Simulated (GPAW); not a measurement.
# Bands by layer and vacuum level of monolayer T-PbI2, strain -3 %, part 2 of 2

How far below the vacuum do the levels of monolayer T-PbI2, strain -3 % lie, and where along the normal do they sit? Spin–orbit coupling is left out of the bands unless a step names it.

GPAW 26.7.0; DFT, PBEsol, PAW datasets of GPAW, plane waves, scalar-relativistic.

So far, gap on the k-mesh (eV): step 2 (relaxing the atoms) 2.57.

## Step 3: Layer-resolved bands, DOS and potential

The main run: bands along the zone's path, the DOS and the planar potential.

run.py

```python
import json
import numpy as np
from ase import Atoms
from ase.parallel import paropen
from gpaw import GPAW, PW, FermiDirac, Mixer, MixerDif, setup_paths

setup_paths.insert(0, '.')
atoms = Atoms(['I', 'Pb', 'I'],
              cell=[[4.41835, 0.0, 0.0], [-2.209175, 3.826403, 0.0], [0.0, 0.0, 18.69781]],
              scaled_positions=[[0.333334, 0.666667, 0.603537], [0.0, 0.0, 0.5], [0.666666, 0.333333, 0.396463]],
              pbc=(True, True, True))
params = dict(mode=PW(420),
              xc='PBEsol',
              kpts={'size': (6, 6, 1), 'gamma': True},
              occupations=FermiDirac(0.02),
              nbands=-8,
              maxiter=200,
              txt='gs.txt',
              mixer=Mixer(0.05, 8, 80))
atoms.calc = calc = GPAW(**params)
atoms.get_potential_energy()
ef = calc.get_fermi_level()
nk, ns = len(calc.get_ibz_k_points()), calc.get_number_of_spins()
out = dict(free=atoms.get_potential_energy(force_consistent=True), ef=ef, nel=calc.get_number_of_electrons(), cell=atoms.cell[:], frac=atoms.get_scaled_positions(wrap=False),
           eig=[[calc.get_eigenvalues(k, s) for k in range(nk)] for s in range(ns)], forces=atoms.get_forces(apply_constraint=False))
out['v'] = calc.get_electrostatic_potential().mean(axis=(0, 1))
out['site_potential'] = calc.get_atomic_electrostatic_potentials()
dos = calc.dos(shift_fermi_level=False)
e = ef + np.arange(-30, 12, 0.05)
out['e'], out['dos'] = e - ef, dos.raw_dos(e, width=0.12)
kpts = [[0.333333, 0.333333, 0.0], [0.316667, 0.316667, 0.0], [0.3, 0.3, 0.0], [0.283333, 0.283333, 0.0], ..., [0.35, 0.3, 0.0]]  # list cut here
bands = calc.fixed_density(kpts=kpts, symmetry='off', txt='bands.txt', convergence={'bands': -2})
out['band_e'] = [[bands.get_eigenvalues(k, s) for k in range(len(kpts))] for s in range(ns)]
bands.write('bands.gpw', mode='all')
with paropen('out.json', 'w') as f:
    json.dump(out, f, default=lambda a: a.tolist())
```

Run with:

```sh
> gpaw-setup -f PBEsol I > setup.log
> gpaw-setup -f PBEsol Pb > setup.log
> OMP_NUM_THREADS=1 mpirun -n 4 gpaw python run.py > run.log
```

Numbers of over 12 decimals in the logs are rounded to 6 here.

The program printed:

```text
__  _  _
 | _ |_)|_||  |
 |__||  | ||/\| - 26.7.0

units:  Angstrom and eV
cores:  4
OpenMP: True

Versions:

Paths:

Git-hashes:

OMP_NUM_THREADS: 1

Environment variables:
  GPAW_CPUPY:          False
  GPAW_DEBUG:          False
  GPAW_MPI_BACKEND:    cgpaw
  GPAW_MPI_OPTIONS:    None
  GPAW_NO_C_EXTENSION: False
  GPAW_NO_GPU_MPI:     False
  GPAW_TRACE:          False
  GPAW_USE_GPUS:       False

Input parameters:
  mode=PW(ecut=420.0),
  kpts=MonkhorstPack(size=(6, 6, 1), gamma=True),
  maxiter=200,
  mixer=Pulay(name='pulay', nmaxold=8, beta=0.05, weight=80, sigma=0.015, g_ss=None),
  nbands=-8,
  occupations=Occupations(name='fermi-dirac', width=0.02, fixmagmom=False),
  xc=XC(name='PBEsol')

Diagonalizing LCAO Hamiltonian
Converting LCAO to pw mode

         I

       Pb
             I

Atoms  # Å, Bohr magnetons
|   | symbol |        x |        y |         z |    initial magnetic moments |
|---|--------|----------|----------|-----------|-----------------------------|
| 0 |      I | 0.000002 | 2.550937 | 11.284820 | ( 0.0000,  0.0000,  0.0000) |
| 1 |     Pb | 0.000000 | 0.000000 |  9.348905 | ( 0.0000,  0.0000,  0.0000) |
| 2 |      I | 2.209173 | 1.275466 |  7.412990 | ( 0.0000,  0.0000,  0.0000) |

Unit cell  # Å
| periodic |         x |        y |         z |   lengths |     angles |
|----------|-----------|----------|-----------|-----------|------------|
|      yes |  4.418350 | 0.000000 |  0.000000 |  4.418350 |  90.000000 |
|      yes | -2.209175 | 3.826403 |  0.000000 |  4.418350 |  90.000000 |
|      yes |  0.000000 | 0.000000 | 18.697810 | 18.697810 | 120.000002 |

Number of symmetries: 2
Symmetry operations  # r_c * U_cc + t_c -> r_c
|   | kind |            matrix            |
|---|------|------------------------------|
| 0 |  E   |  1, 0, 0,  0, 1, 0,  0, 0, 1 |
| 1 |  i   | -1, 0, 0,  0,-1, 0,  0, 0,-1 |

BZ-sampling:
  Number of BZ points: 36
  Number of IBZ points: 20

  Monkhorst-Pack size: [6, 6, 1]
  Monkhorst-Pack shift: [0.083333, 0.083333, 0.0]

K-points  # in reciprocal-cell coordinates
|     |                                coordinates |     weight |
|-----|--------------------------------------------|------------|
|   0 | (  0.00000000,   0.00000000,   0.00000000) | 0.02777778 |
|   1 | (  0.00000000,   0.16666667,   0.00000000) | 0.05555556 |
|   2 | (  0.00000000,   0.33333333,   0.00000000) | 0.05555556 |
|   3 | (  0.00000000,   0.50000000,   0.00000000) | 0.02777778 |
|   4 | (  0.16666667,  -0.33333333,   0.00000000) | 0.05555556 |
|   5 | (  0.16666667,  -0.16666667,   0.00000000) | 0.05555556 |
|   6 | (  0.16666667,   0.00000000,   0.00000000) | 0.05555556 |
|   7 | (  0.16666667,   0.16666667,   0.00000000) | 0.05555556 |
|   8 | (  0.16666667,   0.33333333,   0.00000000) | 0.05555556 |
|   9 | (  0.16666667,   0.50000000,   0.00000000) | 0.05555556 |
| ... |                                            |            |
|  19 | (  0.50000000,   0.50000000,   0.00000000) | 0.02777778 |

Plane wave coefficients: 6211
Cutoff: 420.0 eV

Spin-components: 1 (collinear spins)
Bands:           22
Projectors:      16
Spin-degeneracy: 2
Datatype:        complex128

  Storage: CPU
  Wave functions: 43_655_040 bytes (10_913_760 per core)
  Projectors: 45_639_360 bytes (11_409_840 per core)

Parallelization:
  kpt:    4
  domain: 1
  band:   1

Density:
  Valence electrons: 28.0
  Components: 1
  Grid points: [21 21 90]
  Charge: 0.0  # |e|

Potential:
  Grid points: [21 21 90]

species:
  I:
    name:    Iodine
    Z:       53.0
    valence: 7
    core:    46
    charge:  0.0  # [|e|]
    compensation charges:
      type: gauss
      rc: 0.37  # [Å]
      lmax: 2
    cutoffs:
      filter: 2.06  # [Å]
      core: 2.90  # [Å]
    projectors
    | kind |    occ | energy [eV] | rcut [Å] |
    |------|--------|-------------|----------|
    |   5s |  2.000 |     -17.423 |    1.164 |
    |   5p |  5.000 |      -7.100 |    1.164 |
    |    s |        |       9.788 |    1.164 |
    |    p |        |      20.112 |    1.164 |
    |    d |        |       0.000 |    1.164 |

    Using partial waves for I as LCAO basis

  Pb:
    name:    Lead
    Z:       82.0
    valence: 14
    core:    68
    charge:  0.0  # [|e|]
    compensation charges:
      type: gauss
      rc: 0.38  # [Å]
      lmax: 2
    cutoffs:
      filter: 2.36  # [Å]
      core: 2.43  # [Å]
    projectors
    | kind |    occ | energy [eV] | rcut [Å] |
    |------|--------|-------------|----------|
    |   6s |  2.000 |     -12.024 |    1.259 |
    |   6p |  2.000 |      -3.525 |    1.275 |
    |   5d | 10.000 |     -21.194 |    1.217 |
    |    s |        |      15.187 |    1.259 |
    |    p |        |      23.686 |    1.275 |
    |    d |        |       6.017 |    1.217 |

    Using partial waves for Pb as LCAO basis

Reference energy: -954042.994827  # eV

eigensolver:
  PPCG
  Converge bands: occupied
  niter=2

density mixing:
  Pulay-Mixer
  Linear mixing parameters: 0.05
  Old densities: 8
  Fourier metric: weight=80, sigma=0.015

occupation numbers:
  Fermi-Dirac:
    width: 0.0200  # eV

poisson solver:
  ecut: 3360.0  # eV

xc functional:
  name: PBEsol with 2 nearest neighbor stencil

Initialization done in: 0.796 s

convergence criteria:
- Maximum [total energy] change in last 3 cyles: 0.0005 eV / valence electron
- Maximum integral of absolute [dens]ity change: 0.0001 electrons / valence electron
- Maximum integral of absolute [eigenst]ate change: 4e-08 eV^2 / valence electron
maximum number of iterations: 200

SCF iterations
|iter     |     time |      energy | eigst |  dens |
|---------|----------|-------------|-------|-------|
|iter:   1|       0s |   -9.565395 | -0.26 |       |
|iter:   2|       1s |   -9.529049 | -2.14 | -1.42 |
|iter:   3|       2s |   -9.429068 | -2.29 | -1.46 |
|iter:   4|       3s |   -9.424475 | -2.91 | -1.68 |
|iter:   5|       4s |   -9.418899c| -3.70 | -1.78 |
|iter:   6|       5s |   -9.424044c| -3.74 | -2.14 |
|iter:   7|       6s |   -9.418850c| -3.62 | -2.24 |
|iter:   8|       7s |   -9.418954c| -5.36 | -2.93 |
|iter:   9|       8s |   -9.418695c| -5.48 | -2.86 |
|iter:  10|       9s |   -9.418697c| -6.70 | -3.67 |
|iter:  11|      10s |   -9.418689c| -6.02 | -3.64 |
|iter:  12|      11s |   -9.418689c| -7.78c| -4.20c|

Converged in 12 steps
SCF loop duration: 12.003 s (1.000 s/step)
Energy contributions relative to reference atoms: (reference = -954042.994827)

Energy contributions:
  Kinetic:          21.236872
  Coulomb:         -21.894956
  Zero:             -0.023324
  External:          0.000000
  Xc:               -8.737282
  Entropy:           0.000000
  Spinorbit:         0.000000
  ----------------------------
  Free energy:      -9.418689
  Extrapolated:     -9.418689

dipole moment: (-9.363038, -16.217255, 0.000178)  # |e|*Ang

Fermi level: -1.098
Eigenvalues  # (at kpt = [0.000, 0.000, 0.000])
| band index |      eig [eV] | occ [0-2] |
|------------|---------------|-----------|
|          0 |       -18.683 |     2.000 |
|        ... |               |           |
|          6 |       -14.327 |     2.000 |
|          7 |        -9.546 |     2.000 |
|          8 |        -4.229 |     2.000 |
|          9 |        -3.558 |     2.000 |
|         10 |        -3.558 |     2.000 |
|         11 |        -3.307 |     2.000 |
|         12 |        -3.307 |     2.000 |
|         13 |        -3.107 |     2.000 |
|         14 |        -0.187 |     0.000 |
|         15 |         0.773 |     0.000 |
|         16 |         0.773 |     0.000 |
|         17 |         2.860 |     0.000 |
|         18 |         3.163 |     0.000 |
|         19 |         3.829 |     0.000 |
|         20 |         4.091 |     0.000 |
|         21 |         5.185 |     0.000 |

Gap: 2.566 eV
Transition (v -> c):
  (s=0, k=6, n=13, [0.17, 0.00, 0.00]) -> (s=0, k=0, n=14, [0.00, 0.00, 0.00])
Direct/indirect transitions are different
Direct gap: 2.920 eV
Transition at: (s=0, k=0, n=13, [0.00, 0.00, 0.00])

Forces  # eV/Ang
|        x |        y |        z |
|----------|----------|----------|
| -0.00000 | -0.00000 | -0.02874 |  # I    0
|  0.00000 |  0.00000 |  0.00000 |  # Pb   1
|  0.00000 |  0.00000 |  0.02874 |  # I    2

Force computation time: 0.091  # s
```

Run time: 47 s. Hardware: 4 MPI ranks of Arm Neoverse V2, shared host; 3.1 min of CPU time.

This step gave:

```
Fermi energy                     : -1.098 eV
ionisation potential, upper face : 6.165 eV
ionisation potential, lower face : 6.165 eV
gap on the path                  : 2.542 eV
```

A(k,E), total over k along the path and E. Zero: valence-band maximum.

Values in eV⁻¹, 12 rows by 16 columns, each cell a mean:
```
0.7 0.2 0.1 0.1 0.1 0.1 0.1 0.1 0.1 0.1 0.1 0.6 1.0 0.3 0.1 0.7
2.0 2.5 2.6 2.0 1.2 1.0 1.2 1.0 1.5 1.9 2.1 1.8 2.0 2.0 2.6 2.0
0.4 0.5 0.6 1.0 1.7 1.9 1.6 2.1 1.6 1.2 0.9 0.9 0.9 1.0 0.5 0.3
0.0 0.0 0.0 0.0 0.0 0.1 0.4 0.2 0.1 0.0 0.0 0.0 0.0 0.0 0.0 0.0
0.0 0.0 0.0 0.0 0.0 0.0 0.0 0.0 0.0 0.0 0.0 0.0 0.0 0.0 0.0 0.0
0.6 0.9 1.0 1.0 1.0 1.1 0.7 1.0 1.1 1.0 0.3 0.1 0.1 0.1 0.4 0.5
2.0 1.4 1.3 2.0 2.2 3.3 4.1 3.8 2.8 2.3 2.6 3.0 2.6 2.7 2.5 2.0
0.5 1.6 1.7 2.3 2.9 1.7 1.1 1.2 2.1 2.2 2.1 2.1 2.2 1.9 1.0 0.5
3.1 2.0 1.9 0.9 0.1 0.0 0.0 0.0 0.1 0.6 1.0 0.9 0.8 0.9 2.1 3.0
0.1 0.1 0.0 0.0 0.0 0.0 0.0 0.0 0.0 0.0 0.0 0.2 0.6 0.3 0.1 0.1
0.0 0.0 0.0 0.0 0.0 0.0 0.0 0.0 0.0 0.0 0.0 0.0 0.0 0.0 0.0 0.0
0.0 0.0 0.0 0.0 0.0 0.0 0.0 0.0 0.0 0.0 0.0 0.0 0.0 0.0 0.0 0.0
```
Columns: k along the path (Å⁻¹) from 0 to 2.24; rows upwards: E (eV) from -6.05 to 5.39.

A(k,E), top over k along the path and E. Zero: valence-band maximum.

Ten even steps from '0' (0.00 eV⁻¹) to '9' (2.04 eV⁻¹), each cell a mean:
```
000000000000000000000022100000
211000000000000000000000000012
001111110000000001232222222100
333333322111112221000001123333
000000001210001111111111110000
000000000001111000000000000000
000000000000000000000000000000
000000000000000000000000000000
000000000000000000000000000000
000000000000000000000000000000
122222222222112222200000000111
110000123568986333345654432111
554444553354245654333333456554
001233226422222433433233200000
022212440000000012122222344310
754432000000000000121000000256
000000000000000000001222222100
000000000000000000000000000000
000000000000000000000000000000
000000000000000000000000000000
000000000000000000000000000000
000000000000000000000000000000
```
Columns: k along the path (Å⁻¹) from 0 to 2.24; rows upwards: E (eV) from -6.05 to 5.39.

A(k,E), middle over k along the path and E. Zero: valence-band maximum.

Ten even steps from '0' (0.00 eV⁻¹) to '9' (1.85 eV⁻¹), each cell a mean:
```
000000000000000000000021100000
110000000000000000000000000001
001111221000000002565455532100
778888764589998763211111247777
000000012320001233322222210000
000000000001110000000000000000
000000000000000000000000000000
000000000000000000000000000000
000000000000000000000000000000
000000000000000000000000000000
001111111111011111100000000000
000000000001210000011111111000
110000000121011111101000001111
000001112210000111111111100000
001112220000000001101111222100
443321000000000000010000000134
000000000000000000000111111000
000000000000000000000000000000
000000000000000000000000000000
000000000000000000000000000000
000000000000000000000000000000
000000000000000000000000000000
```
Columns: k along the path (Å⁻¹) from 0 to 2.24; rows upwards: E (eV) from -6.05 to 5.39.

Peaks of A(k,E) at the labelled points: for each region the eleven nearest the zero at most, each over 6 % of that point's highest, and the highest may be left out; weight and spread sum the levels within three half widths or 0.3 eV, so near peaks share levels. Peaks of the spectral function, the first 40 of 60 rows:

```csv
point,weight on,E (eV),A (1/eV),weight near the peak,rms spread of levels (eV)
K,total,-2.71,12.83,3,0.089
K,total,-2.53,7.223,3,0.089
K,total,-1.19,12.69,2,0
K,total,-0.33,6.4,1,0
K,total,3.63,12.69,2,0
K,total,4.53,6.305,1,0
K,top,-2.71,3.323,0.84,0.092
K,top,-2.53,2.304,0.84,0.092
K,top,-1.19,4.244,0.669,0
K,top,-0.33,2.312,0.362,0
K,top,3.63,2.47,0.389,0
K,top,4.53,1.439,0.228,0
K,middle,-2.71,2.737,0.487,0.056
K,middle,-2.53,0.492,0.487,0.056
K,middle,-1.19,0.956,0.15,0
K,middle,-0.33,0.955,0.15,0
K,middle,3.63,5.318,0.84,0
K,middle,4.53,0.862,0.135,0
Γ,total,-1.49,6.269,1,0
Γ,total,-0.81,13.33,4,0.125
Γ,total,-0.55,13.27,5,0.172
Γ,total,-0.37,7.079,3,0.094
Γ,total,2.57,6.236,1,0
Γ,total,3.53,12.42,2,0
Γ,top,-1.49,1.835,0.292,0
Γ,top,-0.81,4.574,1.44,0.125
Γ,top,-0.55,4.923,1.668,0.16
Γ,top,-0.37,1.761,0.982,0.084
Γ,top,2.57,1.256,0.202,0
Γ,top,3.53,1.346,0.216,0
Γ,middle,-1.49,0.572,0.091,0
Γ,middle,-0.81,1.018,0.222,0.115
Γ,middle,-0.55,0.541,0.432,0.204
Γ,middle,-0.35,1.336,0.278,0.086
Γ,middle,2.57,0.9,0.142,0
Γ,middle,3.53,6.343,1.024,0
M,total,-3.23,6.209,1,0
M,total,-2.13,6.464,1,0
M,total,-1.75,6.53,1,0
M,total,-1.21,6.463,1,0
```

From the valence-band maximum. The planar mean, electrostatic potential by z:

```
z (Å)  planar mean, electrostatic potential (eV)
  0.0                                       6.17
  0.5                                       6.17
  1.0                                       6.16
  1.5                                       6.16
  2.0                                       6.16
  2.5                                       6.16
  3.0                                       6.16
  3.5                                       6.16
  4.0                                       6.16
  4.5                                       6.16
  5.0                                       6.13
  5.5                                       6.01
  6.0                                       5.46
  6.5                                       3.09
  7.0                                      -4.74
  7.5                                      -10.8
  8.0                                      -2.64
  8.5                                     -0.361
  9.0                                      -7.29
  9.5                                      -10.4
 10.0                                      -2.17
 10.5                                     -0.548
 11.0                                      -8.11
 11.5                                      -8.83
 12.0                                      0.854
 12.5                                       4.89
 13.0                                       5.88
 13.5                                       6.10
 14.0                                       6.15
 14.5                                       6.16
 15.0                                       6.16
 15.5                                       6.16
 16.0                                       6.16
 16.5                                       6.16
 17.0                                       6.16
 17.5                                       6.16
 18.0                                       6.17
 18.5                                       6.17
```

The DOS has structure finer than the step of the table below, so its rows give means over 0.5 eV, whole bins alone (the curve runs from -17.3 to 6.5 eV). Peaks (eV: height): -15.90: 44.0, -11.40: 8.55, -1.20: 9.20, 3.50: 7.91, 6.00: 5.36.

DOS against E, zero at the valence-band maximum; means over each step:

```
E (eV)  DOS (states/eV/cell)
 -17.0                     0
 -16.5                0.0161
 -16.0                  18.7
 -15.5                  1.32
 -15.0                     0
 -14.5                     0
 -14.0                     0
 -13.5                     0
 -13.0                     0
 -12.5                0.0150
 -12.0                  1.24
 -11.5                  5.60
 -11.0                  1.14
 -10.5                     0
 -10.0                     0
  -9.5                     0
  -9.0                     0
  -8.5                     0
  -8.0                     0
  -7.5                  1.19
  -7.0                  2.68
  -6.5                 0.123
  -6.0                     0
  -5.5                     0
  -5.0                     0
  -4.5                     0
  -4.0                     0
  -3.5                 0.138
  -3.0                  2.17
  -2.5                  2.63
  -2.0                  3.71
  -1.5                  3.87
  -1.0                  6.14
  -0.5                  3.65
   0.0                  1.68
   0.5               0.00535
   1.0                     0
   1.5                     0
   2.0                1.0e-4
   2.5                 0.109
   3.0                  1.59
   3.5                  5.18
   4.0                  4.51
   4.5                 0.599
   5.0                0.0630
   5.5                 0.932
   6.0                  3.13
```

Electrostatic potential energy averaged over the atom's compensation charge by atom:

```
atom  electrostatic potential energy averaged over the atom's compensation charge (eV)
  I1                                                                              -142
 Pb2                                                                              -125
  I3                                                                              -142
```

States with weight above 0.08 nearest the zero at K of the zone, within the window kept, -3.2 to 5.5 eV (levels that the program groups as degenerate share a row):

```
E (eV)  weight, total  weight, top  weight, middle
 -2.71           2.00         0.51            0.44
 -2.52           1.00         0.33            0.05
 -1.19           2.00         0.67            0.15
 -0.32           1.00         0.36            0.15
  3.63           2.00         0.39            0.84
  4.53           1.00         0.23            0.14
```

States with weight above 0.08 nearest the zero at Γ of the zone, within the window kept, -3.2 to 5.5 eV (levels that the program groups as degenerate share a row):

```
E (eV)  weight, total  weight, top  weight, middle
 -1.48           1.00         0.29            0.09
 -0.81           2.00         0.69            0.15
 -0.55           2.00         0.75            0.07
 -0.35           1.00         0.23            0.21
  2.57           1.00         0.20            0.14
  3.53           2.00         0.22            1.02
```

States with weight above 0.08 nearest the zero at M of the zone, within the window kept, -3.2 to 5.5 eV (levels that the program groups as degenerate share a row):

```csv
E (eV),"weight, total","weight, top","weight, middle"
-3.22,1.00,0.27,0.17
-2.13,1.00,0.28,0.18
-1.75,1.00,0.29,0.15
-1.20,1.00,0.35,0.08
-0.79,1.00,0.39,0.01
-0.72,1.00,0.29,0.18
3.12,1.00,0.20,0.25
3.91,1.00,0.24,0.22
3.98,1.00,0.17,0.51
5.35,1.00,0.26,0.22
```

The largest force component on a free atom is 0.029 eV/Å, so the atoms are at rest for these settings too.

## Step 4: Outcome

```
ionisation potential          : 6.17 eV
electron affinity (Kohn–Sham) : 3.62 eV
```

In words: The valence top of monolayer T-PbI2, strain -3 % lies 6.17 eV below the vacuum and the lowest empty level 3.62 eV. The gap on the path is indirect, from a point between K and Γ to Γ. The strain counts from the parent's lattice, not from this functional's own. Where the k-mesh misses a band edge that the path finds, ionisation potential and affinity are moved to the path's edges (step: bands). Spin–orbit coupling is left out, which matters for the heavy atoms here. The affinity uses the Kohn–Sham gap, which is too small, so the true affinity is lower and the true ionisation potential usually higher.

[Logs are printed without paths, hosts, clocks, repeated set-up lines and the standing remarks that a program may print on its own settings, such as how far it seeks lower states.]

[Hosts, paths, dates, database ids (printed as entryN), source tags and the programs' standing remarks are cut or masked in the printed files.]

[Maps of the electrostatic potential energy from the unnamed code leave out the sawtooth potential of an applied field or a dipole correction, so their vacuum need not be flat; work functions include it.]
